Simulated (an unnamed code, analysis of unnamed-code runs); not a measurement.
# Charge state +2 of V_P in BP (F-43m)

How does the lattice of BP (F-43m) respond to V_P at charge +2, and which states lie at the filling edge? The model is a cell of 64 host atoms with 1 P taken out.

Method: plane-wave PAW DFT, r2SCAN; relaxation and single points of a defect supercell at fixed charge in a uniform background, in the unnamed code.

### Step 1. Set-up

The cell holds 63 atoms: 32 B and 31 P. Cell: a = 9.073 Å, b = 9.073 Å, c = 9.073 Å, α = 90.0°, β = 90.0°, γ = 90.0°. It derives from BP (space group F-43m). Nearest the centre at fractional (0.375, 0.375, 0.375): B11 at 1.96 Å, B18 at 1.96 Å, B33 at 1.96 Å, B56 at 1.96 Å, P7 at 3.21 Å, P6 at 3.21 Å, P5 at 3.21 Å, P13 at 3.21 Å. The cell carries charge +2.

Known beforehand: the electronic dielectric constant, 9.30, and the static one, 9.45, computed on the host (DFPT, PBEsol, on the LDA cell), and a cell off the functional's own equilibrium shifts the ionic part.

The cell's shortest repeat is 9.1 Å.

The run is spin-polarised, with the moment locked to 1 μB.

### Step 2. Relaxing the atoms, r2SCAN

Each atom starts 0.05 Å or so off its site in a random direction: a symmetric start keeps its symmetry, and would miss off-centre moves and Jahn–Teller distortions. Forces are taken at the zone centre alone. The cell holds 2 electrons fewer than the neutral one, with a uniform background that keeps it neutral on the whole. The electron count is odd, so at least one spin is unpaired; this run locks the moment at 1 μB.

Input file qp2_M1.relax_smeared/input.yaml:

```yaml
crystal:
  lattice:
    - [9.07280782, 0.0, 0.0]
    - [0.0, 0.0, -9.07280782]
    - [0.0, 9.07280782, 0.0]
  atoms:
    - { symbol: B, position: [0.0, 0.0, 0.0] }
    - { symbol: B, position: [0.0, 0.25, 0.25] }
    - { symbol: B, position: [0.25, 0.0, 0.25] }
    - { symbol: B, position: [0.25, 0.25, 0.0] }
    - { symbol: P, position: [0.125, 0.125, 0.375] }
    - { symbol: P, position: [0.125, 0.375, 0.125] }
    - { symbol: P, position: [0.375, 0.125, 0.125] }
    - { symbol: B, position: [0.0, 0.0, 0.5] }
    - { symbol: B, position: [0.0, 0.25, 0.75] }
    - { symbol: B, position: [0.25, 0.0, 0.75] }
    - { symbol: B, position: [0.25, 0.25, 0.5] }
    - { symbol: P, position: [0.125, 0.125, 0.875] }
    - { symbol: P, position: [0.125, 0.375, 0.625] }
    - { symbol: P, position: [0.375, 0.125, 0.625] }
    - { symbol: P, position: [0.375, 0.375, 0.875] }
    - { symbol: B, position: [0.0, 0.5, 0.0] }
    - { symbol: B, position: [0.0, 0.75, 0.25] }
    - { symbol: B, position: [0.25, 0.5, 0.25] }
    - { symbol: B, position: [0.25, 0.75, 0.0] }
    - { symbol: P, position: [0.125, 0.625, 0.375] }
    - { symbol: P, position: [0.125, 0.875, 0.125] }
    - { symbol: P, position: [0.375, 0.625, 0.125] }
    - { symbol: P, position: [0.375, 0.875, 0.375] }
    - { symbol: B, position: [0.0, 0.5, 0.5] }
    - { symbol: B, position: [0.0, 0.75, 0.75] }
    - { symbol: B, position: [0.25, 0.5, 0.75] }
    - { symbol: B, position: [0.25, 0.75, 0.5] }
    - { symbol: P, position: [0.125, 0.625, 0.875] }
    - { symbol: P, position: [0.125, 0.875, 0.625] }
    - { symbol: P, position: [0.375, 0.625, 0.625] }
    - { symbol: P, position: [0.375, 0.875, 0.875] }
    - { symbol: B, position: [0.5, 0.0, 0.0] }
    - { symbol: B, position: [0.5, 0.25, 0.25] }
    - { symbol: B, position: [0.75, 0.0, 0.25] }
    - { symbol: B, position: [0.75, 0.25, 0.0] }
    - { symbol: P, position: [0.625, 0.125, 0.375] }
    - { symbol: P, position: [0.625, 0.375, 0.125] }
    - { symbol: P, position: [0.875, 0.125, 0.125] }
    - { symbol: P, position: [0.875, 0.375, 0.375] }
    - { symbol: B, position: [0.5, 0.0, 0.5] }
    - { symbol: B, position: [0.5, 0.25, 0.75] }
    - { symbol: B, position: [0.75, 0.0, 0.75] }
    - { symbol: B, position: [0.75, 0.25, 0.5] }
    - { symbol: P, position: [0.625, 0.125, 0.875] }
    - { symbol: P, position: [0.625, 0.375, 0.625] }
    - { symbol: P, position: [0.875, 0.125, 0.625] }
    - { symbol: P, position: [0.875, 0.375, 0.875] }
    - { symbol: B, position: [0.5, 0.5, 0.0] }
    - { symbol: B, position: [0.5, 0.75, 0.25] }
    - { symbol: B, position: [0.75, 0.5, 0.25] }
    - { symbol: B, position: [0.75, 0.75, 0.0] }
    - { symbol: P, position: [0.625, 0.625, 0.375] }
    - { symbol: P, position: [0.625, 0.875, 0.125] }
    - { symbol: P, position: [0.875, 0.625, 0.125] }
    - { symbol: P, position: [0.875, 0.875, 0.375] }
    - { symbol: B, position: [0.5, 0.5, 0.5] }
    - { symbol: B, position: [0.5, 0.75, 0.75] }
    - { symbol: B, position: [0.75, 0.5, 0.75] }
    - { symbol: B, position: [0.75, 0.75, 0.5] }
    - { symbol: P, position: [0.625, 0.625, 0.875] }
    - { symbol: P, position: [0.625, 0.875, 0.625] }
    - { symbol: P, position: [0.875, 0.625, 0.625] }
    - { symbol: P, position: [0.875, 0.875, 0.875] }
  host:
    repeats: [2, 2, 2]
    atoms:
      - { symbol: B, position: [0.0, 0.0, 0.0] }
      - { symbol: B, position: [0.0, 0.5, 0.5] }
      # ... 6 more atoms of the perfect host
total_charge: 2
basis:
  ecutwfc: 500
  xc_grid: 2
hamiltonian:
  xc: r2scan
kpoints:
  mp_grid: { grid: [1, 1, 1] }
magnetization:
  spin_polarized: true
  initial_magnetization: 1
  spin_locking: { lock_magnetization: hard }
scf:
  occupations: { method: fermi_dirac, width: 0.01 }
  max_iter: 60
output:
  forces: true
  charged_corrections:
    epsilon: 9.3
    static_epsilon: 9.45
    defect_position: [0.375, 0.375, 0.375]
relax:
  f_tol: 0.01
  max_steps: 80
  random_displacement: { amplitude: 0.05, seed: 5149 }
checkpoint:
  write: "../qp2_M1.relax_smeared.run"
  compress: false
  write_wavefunctions: true
  write_every: 100000
```

Started as:

```bash
$ dft run input.yaml --threads 4 --pin off --max-ram 7536MiB --backend cpu --events-out ev --progress --plain --runs-dir out
```

Numbers of over 12 decimals in the logs are rounded to 6 here.

Log:

```text
[... repeated set-up lines and file paths are left out, and long positions are rounded to six places ...]
Warning: This run holds its total moment fixed (magnetization.spin_locking.lock_magnetization: hard) and mixes its density by anderson or broyden (scf.mixing.algorithm, typed or taken by auto). [...]
Engine: dft, aarch64-unknown-linux-gnu
Pseudopotentials: kind: paw
Pseudopotential: B, paw, valence charge 3, recommended cutoff 500 eV (meta_gga), B.paw
Pseudopotential: P, paw, valence charge 5, recommended cutoff 500 eV (meta_gga), P.paw
Functional definition: r2SCAN
  parameter k0 = 0.174
  parameter k1 = 0.065
  parameter a1 = 4.9479
  exchange = r2scan_x(k0 = k0, k1 = k1, a1 = a1)
  correlation = r2scan_c
Crystal: 63 atoms, lattice volume = 746.836 Å³
Basis set: ecut = 500 eV, 18949 PW (Γ), exchange–correlation on 144×144×144 points (8 copies of the dense FFT grid, shifted against one another)
Bands: 188, of which v1, the nominal top of the filled ones, is band 125 counted from 1 (124 counted from 0)
Symmetry: 1 space group operations
k-points: 1
Non-local potential: B, projectors of the file, l = 0: 2, l = 1: 2, l = 2: 1
Non-local potential: P, projectors of the file, l = 0: 2, l = 1: 2, l = 2: 2
PAW form: soft (Blöchl's): semilocal exchange-correlation on the pseudo side does not see the compensation charge
PAW frozen core: B, regenerated for the run's functional (the file was generated under x = pbe(κ = 0.804, μ = 0.219515), c = pbe(β = 0.066725))
PAW frozen core: P, regenerated for the run's functional (the file was generated under x = pbe(κ = 0.804, μ = 0.219515), c = pbe(β = 0.066725))
PAW one-centre angular grid: B, 302 points (default); XC on 160 Gauss nodes
PAW one-centre angular grid: P, 302 points (default); XC on 160 Gauss nodes
Initial density: superposition of atomic densities (chi_scale 0.1, normalization cell)
Starting moments: Σ|m| = 1 μB on 63 of 63 sites
Initial wavefunctions: pseudopotential atomic-orbital guess
Functional: x = r2scan, c = r2scan; τ floored in thin density (d = 2e-4 eV/Å³)
SCF iter   1: F=—  HF=-28592.492626 eV  |F-HF|=—  |Δ(HF+E_count)|=         —  Δρ=4.37e-2 (↑4.37e-2 ↓4.29e-2)  dr2=5.90e1  dr2_τ=1.57e0  dr2_m=7.66e-3  M=1.000 μB ∫|m|=1.006 μB  β_m=1.20  ethr=3.10e-3  ⟨swp⟩=7.0  Hψ=1914  notcnv=0  defer=46
preconditioner: auto → Resta (q_TF=auto, 2.272 Å⁻¹)  ε∞=4.5  [insulator: Δε(μ)=0.063 eV  Ē_g=11.435 eV  σ=0.010 eV  W_gap=0.92  n_scr=146 (ndim 8)  ℏωp=21.4 eV  f_vac=0.000  D(μ)=7.91/eV (n_scr^D=26)  ε∞_Penn≈4.5]
spin=Collinear: Resta preconditioning applied to the charge; magnetization (m = ρ↑ − ρ↓) channel mixes plain (no charge-response kernel on spin).
SCF iter   2: F=—  HF=-28583.976650 eV  |F-HF|=—  |Δ(HF+E_count)|=    8.52e0  Δρ=3.01e-2 (↑3.01e-2 ↓3.00e-2)  dr2=2.67e1  dr2_τ=4.84e-2  dr2_m=4.05e-4  M=1.000 μB ∫|m|=1.188 μB  β_m=1.20  ethr=3.10e-3  ⟨swp⟩=2.0  Hψ=620  notcnv=0  defer=114  κ⁻¹=1.0e0(r=1)
SCF iter   3: F=—  HF=-28580.003612 eV  |F-HF|=—  |Δ(HF+E_count)|=    3.97e0  Δρ=1.03e-2 (↑1.02e-2 ↓1.03e-2)  dr2=2.96e0  dr2_τ=1.05e-2  dr2_m=7.41e-4  M=1.000 μB ∫|m|=1.319 μB  β_m=1.20  ethr=3.10e-3  ⟨swp⟩=3.0  Hψ=530  notcnv=0  defer=114  κ⁻¹=5.2e-2(r=2)
SCF iter   4: F=—  HF=-28579.927268 eV  |F-HF|=—  |Δ(HF+E_count)|=   7.63e-2  Δρ=5.19e-3 (↑5.19e-3 ↓5.17e-3)  dr2=8.59e-1  dr2_τ=2.00e-3  dr2_m=6.68e-5  M=1.000 μB ∫|m|=1.269 μB  β_m=1.20  ethr=1.19e-3  ⟨swp⟩=2.0  Hψ=446  notcnv=0  defer=114  κ⁻¹=9.0e-3(r=3)
SCF iter   5: F=—  HF=-28579.890286 eV  |F-HF|=—  |Δ(HF+E_count)|=   3.70e-2  Δρ=1.14e-3 (↑1.11e-3 ↓1.14e-3)  dr2=3.66e-2  dr2_τ=6.98e-4  dr2_m=1.52e-4  M=1.000 μB ∫|m|=1.246 μB  β_m=1.20  ethr=3.45e-4  ⟨swp⟩=3.0  Hψ=442  notcnv=0  defer=114  κ⁻¹=1.8e-4(r=4)
SCF iter   6: F=—  HF=-28579.897041 eV  |F-HF|=—  |Δ(HF+E_count)|=   6.75e-3  Δρ=6.50e-4 (↑6.50e-4 ↓6.23e-4)  dr2=8.74e-3  dr2_τ=1.33e-4  dr2_m=3.58e-5  M=1.000 μB ∫|m|=1.284 μB  β_m=1.20  ethr=1.47e-5  ⟨swp⟩=3.5  Hψ=497  notcnv=0  defer=114  κ⁻¹=6.7e-5(r=5)
SCF iter   7: F=—  HF=-28579.900073 eV  |F-HF|=—  |Δ(HF+E_count)|=   3.03e-3  Δρ=3.95e-4 (↑3.95e-4 ↓3.94e-4)  dr2=2.37e-3  dr2_τ=7.55e-5  dr2_m=2.09e-6  M=1.000 μB ∫|m|=1.272 μB  β_m=1.20  ethr=3.51e-6  ⟨swp⟩=2.5  Hψ=543  notcnv=0  defer=114  κ⁻¹=2.4e-5(r=6)
SCF iter   8: F=—  HF=-28579.901959 eV  |F-HF|=—  |Δ(HF+E_count)|=   1.89e-3  Δρ=6.53e-5 (↑6.23e-5 ↓6.53e-5)  dr2=9.40e-5  dr2_τ=1.09e-6  dr2_m=2.43e-6  M=1.000 μB ∫|m|=1.264 μB  β_m=1.20  ethr=9.51e-7  ⟨swp⟩=2.0  Hψ=605  notcnv=0  defer=114  κ⁻¹=2.7e-6(r=7)
SCF iter   9: F=—  HF=-28579.902008 eV  |F-HF|=—  |Δ(HF+E_count)|=   4.94e-5  Δρ=2.83e-5 (↑2.76e-5 ↓2.83e-5)  dr2=1.86e-5  dr2_τ=4.78e-7  dr2_m=2.97e-7  M=1.000 μB ∫|m|=1.266 μB  β_m=1.20  ethr=3.77e-8  ⟨swp⟩=2.0  Hψ=448  notcnv=0  defer=114  κ⁻¹=4.4e-7(r=8)
SCF iter  10: F=—  HF=-28579.901998 eV  |F-HF|=—  |Δ(HF+E_count)|=   1.04e-5  Δρ=1.31e-5 (↑1.31e-5 ↓1.25e-5)  dr2=3.23e-6  dr2_τ=1.23e-7  dr2_m=1.11e-7  M=1.000 μB ∫|m|=1.267 μB  β_m=1.20  ethr=7.48e-9  ⟨swp⟩=2.5  Hψ=513  notcnv=0  defer=114  κ⁻¹=1.6e-7(r=8)
SCF iter  11: F=—  HF=-28579.901996 eV  |F-HF|=—  |Δ(HF+E_count)|=   1.46e-6  Δρ=5.06e-6 (↑4.94e-6 ↓5.06e-6)  dr2=5.55e-7  dr2_τ=2.02e-8  dr2_m=2.04e-8  M=1.000 μB ∫|m|=1.266 μB  β_m=1.20  ethr=1.00e-9  ⟨swp⟩=4.0  Hψ=970  notcnv=0  κ⁻¹=3.7e-7(r=8)
SCF iter  12: F=-28579.901997 eV  HF=-28579.901996 eV  |F-HF|=3.80e-8  |Δ(HF+E_count)|=   9.30e-8  Δρ=2.78e-6 (↑2.44e-6 ↓2.78e-6)  dr2=1.89e-7  dr2_τ=3.21e-9  dr2_m=3.15e-9  M=1.000 μB ∫|m|=1.266 μB  ethr=2.23e-10  ⟨swp⟩=3.5  Hψ=839  notcnv=0
SCF 1 converged in 12 iterations: F = -28579.901997 eV  dr2 = 1.89e-7
  greatest PAW one-centre occupation: 0.774 electrons in one spin orbital (limit 2), on the P atom at site 54 (counted from 0), in its partial waves of l = 0
relax step   1: F+E_penalty+E_count = -28579.90199653 eV  Δ(F+E_penalty+E_count) = +0.000e0 eV  max|allowed force component| = 2.015e0 eV/Å  Δτ_max = 0.0000 Å  (12 SCF iters, dr2 threshold 2.50e-6 eV, accepted)
[... the SCF cycles and remarks between the steps are left out from here to the last step ...]
relax step   2: F+E_penalty+E_count = -28581.70793335 eV  Δ(F+E_penalty+E_count) = -1.806e0 eV  max|allowed force component| = 9.555e-1 eV/Å  Δτ_max = 0.1373 Å  (8 SCF iters, dr2 threshold 1.00e-4 eV, accepted)
relax step   3: F+E_penalty+E_count = -28582.32800163 eV  Δ(F+E_penalty+E_count) = -6.201e-1 eV  max|allowed force component| = 2.314e-1 eV/Å  Δτ_max = 0.1490 Å  (8 SCF iters, dr2 threshold 5.71e-5 eV, accepted)
relax step   4: F+E_penalty+E_count = -28582.32665610 eV  Δ(F+E_penalty+E_count) = +1.346e-3 eV  max|allowed force component| = 2.297e-1 eV/Å  Δτ_max = 0.0397 Å  (9 SCF iters, dr2 threshold 3.35e-6 eV, rejected (line search))
relax step   5: F+E_penalty+E_count = -28582.35852761 eV  Δ(F+E_penalty+E_count) = -3.053e-2 eV  max|allowed force component| = 5.261e-2 eV/Å  Δτ_max = 0.0193 Å  (10 SCF iters, accepted)
relax step   6: F+E_penalty+E_count = -28582.36086236 eV  Δ(F+E_penalty+E_count) = -2.335e-3 eV  max|allowed force component| = 1.006e-2 eV/Å  Δτ_max = 0.0135 Å  (8 SCF iters, dr2 threshold 1.73e-7 eV, accepted)
relax step   7: F+E_penalty+E_count = -28582.36094774 eV  Δ(F+E_penalty+E_count) = -8.538e-5 eV  max|allowed force component| = 4.598e-3 eV/Å  Δτ_max = 0.0015 Å  (6 SCF iters, accepted)
SCF iter   1: F=—  HF=-28582.360391 eV  |F-HF|=—  |Δ(HF+E_count)|=         —  Δρ=1.95e-5 (↑1.95e-5 ↓1.95e-5)  dr2=1.03e-5  dr2_τ=1.02e-6  dr2_m=1.50e-8  M=1.000 μB ∫|m|=1.284 μB  β_m=1.20  ethr=4.67e-8  ⟨swp⟩=4.0  Hψ=883  notcnv=0  defer=109
SCF iter   2: F=—  HF=-28582.360960 eV  |F-HF|=—  |Δ(HF+E_count)|=   5.69e-4  Δρ=1.39e-5 (↑1.38e-5 ↓1.39e-5)  dr2=4.17e-6  dr2_τ=9.88e-9  dr2_m=1.24e-9  M=1.000 μB ∫|m|=1.284 μB  β_m=1.20  ethr=4.14e-9  ⟨swp⟩=2.0  Hψ=441  notcnv=0  defer=109  κ⁻¹=1.0e0(r=1)
SCF iter   3: F=—  HF=-28582.360960 eV  |F-HF|=—  |Δ(HF+E_count)|=   1.91e-7  Δρ=6.82e-6 (↑6.82e-6 ↓6.82e-6)  dr2=8.37e-7  dr2_τ=2.53e-9  dr2_m=2.77e-10  M=1.000 μB ∫|m|=1.284 μB  β_m=1.20  ethr=1.67e-9  ⟨swp⟩=2.0  Hψ=338  notcnv=0  defer=109  κ⁻¹=1.3e-1(r=2)
SCF iter   4: F=—  HF=-28582.360960 eV  |F-HF|=—  |Δ(HF+E_count)|=   4.73e-8  Δρ=2.62e-6 (↑2.62e-6 ↓2.60e-6)  dr2=1.56e-7  dr2_τ=3.62e-10  dr2_m=1.98e-10  M=1.000 μB ∫|m|=1.284 μB  β_m=1.20  ethr=3.36e-10  ⟨swp⟩=2.0  Hψ=356  notcnv=0  defer=109  κ⁻¹=1.3e-2(r=3)
SCF iter   5: F=-28582.360960 eV  HF=-28582.360960 eV  |F-HF|=1.58e-9  |Δ(HF+E_count)|=   2.91e-8  Δρ=5.67e-7 (↑5.61e-7 ↓5.67e-7)  dr2=1.06e-8  dr2_τ=3.27e-11  dr2_m=7.02e-11  M=1.000 μB ∫|m|=1.284 μB  ethr=4.02e-11  ⟨swp⟩=4.0  Hψ=971  notcnv=0
SCF 8 converged in 5 iterations: F = -28582.360960 eV  dr2 = 1.06e-8
relax step   8: F+E_penalty+E_count = -28582.36095997 eV  Δ(F+E_penalty+E_count) = -1.223e-5 eV  max|allowed force component| = 9.556e-4 eV/Å  Δτ_max = 0.0006 Å  (5 SCF iters, accepted)
NSCF: frozen V_eff on 1 k-points
the band table was solved once a step of the walk had ended and its energy, with any forces and stress, was formed, with the checks that follow a solve (1986 applications of the Hamiltonian). They found nothing against the state; [...]
iter 1 solved again at ethr=4.25e-12 eV; its pass at ethr=3.10e-3 eV (dr2=1.06e-8 eV) is discarded
SCF iter   1: F=—  HF=-28582.360960 eV  |F-HF|=—  |Δ(HF+E_count)|=         —  Δρ=5.68e-7 (↑5.62e-7 ↓5.68e-7)  dr2=1.06e-8  dr2_τ=3.27e-11  dr2_m=7.08e-11  M=1.000 μB ∫|m|=1.284 μB  β_m=1.20  ethr=4.25e-12  ⟨swp⟩=1.0  Hψ=1050  notcnv=0
SCF iter   2: F=-28582.360960 eV  HF=-28582.360960 eV  |F-HF|=1.96e-10  |Δ(HF+E_count)|=  7.57e-10  Δρ=4.18e-7 (↑4.18e-7 ↓4.16e-7)  dr2=5.13e-9  dr2_τ=1.47e-11  dr2_m=1.07e-11  M=1.000 μB ∫|m|=1.284 μB  ethr=4.25e-12  ⟨swp⟩=2.5  Hψ=634  notcnv=0
SCF 9 converged in 2 iterations: F = -28582.360960 eV  dr2 = 5.13e-9
NSCF: frozen V_eff on 1 k-points
the band table was solved once a step of the walk had ended and its energy, with any forces and stress, was formed, with the checks that follow a solve (1444 applications of the Hamiltonian). They found nothing against the state; [...]
SCF converged after 2 iterations
Stability not checked: this state was not tested for a lower state beside it, because the mixer in use, unlike msr1, does not test its closes by its own steps (another_mixer; see scf.mixing.algorithm and scf.lower_state_search)
Magnetization: 1.0000 μB (125.0000 up, 124.0000 down)
Absolute magnetization: 1.2874 μB (∫|ρ↑−ρ↓|, with the PAW one-centre terms)
Spin contamination: 0.0097 ħ² per cell (⟨S²⟩ above its minimum at these occupations)
Per-site moments (μB) at R_I (Å): [(0.012953, 0.808618), (0.012605, 0.805439), (0.012599, 0.805456), [... 60 left out ...]
Free energy (F): -28582.360960 eV
Harris-Foulkes:  -28582.360960 eV  (|F-HF|=1.96e-10)
Internal energy: -28582.360957 eV  (E = F + TS)
E sigma→0 (E₀):  -28582.360959 eV
Entropy (-TS):   -0.000003 eV (-0.000 meV/atom)
Fermi energy:    8.732642 (↑ 9.493853, ↓ 8.700379) eV
--- Per-component energies (eV) ---
  E_band       = 526.477108
  E_kinetic    = 3783.233980
  E_local      = -2394.517369  (includes V_loc(G=0)·N_el)
  E_nonlocal   = 1375.412394
  E_hartree    = 648.519200
  E_xc         = -2829.974730
  E_vxc        = -3356.870138  (∫ρ·V_xc dr)
  E_paw        = -20409.745632  (= ΣΔE_a)
  E_vpaw       = -331.057681  (= ΣTr[D̂ρ^β])
  E_aug_tail   = -0.000032  (compensation charges beyond the density's cutoff)
  E_vtau       = 153.237972  (kinetic-family band-sum trace: ∫τ·v_τ [+ j·A + Jᵃ·Aᵃ] dr)
  E_ewald      = -8751.882515
  E_core_change = -3.406253  (= ΣΔE_core)
  E_smearing   = -0.000003  (= −TS)
  E_closure    = 0.000000  (closes the sum)
  E_deformation_potential = 31.866251  (in the stress; not in F)
  Σ components = -28582.360960   (vs F -28582.360960, Δ=0.00e0)
--- Forces (eV/Å), atoms counted from 1 ---
  atom   1  B      0.00015695    -0.00004440     0.00048093
  atom   2  B      0.00039364    -0.00034014     0.00005582
  [... 2 atoms left out ...]
  atom   5  P     -0.00064109    -0.00004775     0.00030400
  atom   6  P     -0.00040801    -0.00015366     0.00054040
  [... 4 atoms left out ...]
  atom  11  B      0.00054701     0.00031408     0.00027294
  [... 1 atom left out ...]
  atom  13  P     -0.00081458     0.00000682     0.00019003
  atom  14  P     -0.00096820     0.00029993    -0.00004401
  [... 3 atoms left out ...]
  atom  18  B     -0.00004001    -0.00018986    -0.00030437
  [... 3 atoms left out ...]
  atom  22  P     -0.00036851    -0.00018665    -0.00041929
  [... 7 atoms left out ...]
  atom  30  P     -0.00018701    -0.00029230    -0.00044011
  [... 2 atoms left out ...]
  atom  33  B      0.00036759     0.00021982     0.00021473
  [... 22 atoms left out ...]
  atom  56  B      0.00016429     0.00029943    -0.00019898
  [... 7 atoms left out ...]
  max |Σ_I F_I| component: 4.12e-3 eV/Å
--- Charged-cell corrections in eV (Makov–Payne, q = +2.000 e, ε = 9.450) ---
  F (periodic)     = -28582.360960  (uncorrected; the corrections below are reported, never added to it)
  E_corr1          = +0.953044  (monopole, q²α_M/2εL)
  F Makov-Payne    = -28581.407916  (F + E_corr1; no measured alignment; for a localised charge, not one spread in a band: unchecked)
  no potential alignment in this run, which stands beside a crystal: run the host's input off dft write-host-input, and read the two finished runs by dft place-levels (neither reads a slab, a wire or a sheet, whose cell leaves a vacuum)
--- Band table (eV) ---
  k-point 0 ↑: bands = ["-7.2591", "-5.7730", "-5.7730", "-5.7655", [... 180 left out ...] "15.7835", "15.8961", "15.8961", "15.9163"]
  k-point 0 ↓: bands = ["-7.2411", "-5.7553", "-5.7553", "-5.7418", [... 180 left out ...] "15.8055", "15.9160", "15.9161", "15.9291"]
--- Relaxed structure (8 steps of the walk, 7 accepted, 0 SCFs on fresh bases) ---
  F+E_penalty+E_count = -28582.36095997 eV   max|allowed force component| = 9.556e-4 eV/Å
  atoms:
    - { symbol: B, position: [0.000409, 0.000294, -0.000386] }
    - { symbol: B, position: [-0.000257, 0.250359, 0.249676] }
    [... 2 atoms left out ...]
    - { symbol: P, position: [0.125165, 0.125049, 0.371890] }
    - { symbol: P, position: [0.125166, 0.372574, 0.124367] }
    [... 4 atoms left out ...]
    - { symbol: B, position: [0.236743, 0.236631, 0.511705] }
    [... 1 atom left out ...]
    - { symbol: P, position: [0.125353, 0.375804, 0.622648] }
    - { symbol: P, position: [0.375922, 0.125233, 0.622643] }
    [... 3 atoms left out ...]
    - { symbol: B, position: [0.236751, 0.512382, 0.235954] }
    [... 3 atoms left out ...]
    - { symbol: P, position: [0.375923, 0.623323, 0.124555] }
    [... 7 atoms left out ...]
    - { symbol: P, position: [0.372607, 0.624081, 0.623405] }
    [... 2 atoms left out ...]
    - { symbol: B, position: [0.512501, 0.236633, 0.235945] }
    [... 22 atoms left out ...]
    - { symbol: B, position: [0.513094, 0.512973, 0.512295] }
    [... 7 atoms left out ...]
```

The job ended after 1.8 min (4 threads of Arm Neoverse V2, shared host; peak memory 1.6 GiB).

The steps of the relaxation:

```csv
step,energy less that of the first step (eV),largest force component (eV/Å)
1,0.0000,2.0152
2,-1.8059,0.9555
3,-2.4260,0.2314
4,-2.4247,0.2297
5,-2.4565,0.0526
6,-2.4589,0.0101
7,-2.4590,0.0046
8,-2.4590,0.0010
```

Relaxation step 4 was tried and not accepted.

The atoms that moved most (Å, from the sites as typed, ahead of the random displacement, the mean shift of all atoms taken out):

```csv
atom,dx,dy,dz,length
B56,0.121,0.121,-0.121,0.209
B11,-0.118,0.115,0.118,0.203
B33,0.115,-0.118,0.118,0.203
B18,-0.118,-0.118,-0.115,0.203
P45,-0.005,-0.005,0.020,0.021
P52,-0.005,-0.020,0.005,0.021
P30,-0.020,-0.005,0.005,0.021
P7,-0.019,0.003,-0.003,0.020
```

The largest force component ends at 0.0010 eV/Å, within the tolerance of 0.01 eV/Å. The energy fell by 2.46 eV, counted from the randomly displaced start.

Neighbours of the ideal centre at the end:

```csv
atom,distance (Å)
B11,2.165
B56,2.165
B18,2.172
B33,2.173
P13,3.190
P14,3.191
P30,3.192
P45,3.192
P20,3.195
P36,3.196
P52,3.197
P22,3.200
P37,3.201
P5,3.206
P6,3.211
P7,3.212
```

(Continued in part 2 of 2.)

[Logs are printed without paths, hosts, clocks, repeated set-up lines and the standing remarks that a program may print on its own settings, such as how far it seeks lower states.]

[Hosts, paths, dates, database ids (printed as entryN), source tags and the programs' standing remarks are cut or masked in the printed files.]

[A defect's name tells the site on which it was built; relaxed atoms can leave that site.]

[For some hosts the program warned that the k-mesh of the response run may be too coarse for force constants and the static dielectric constant; such warnings are not shown here.]
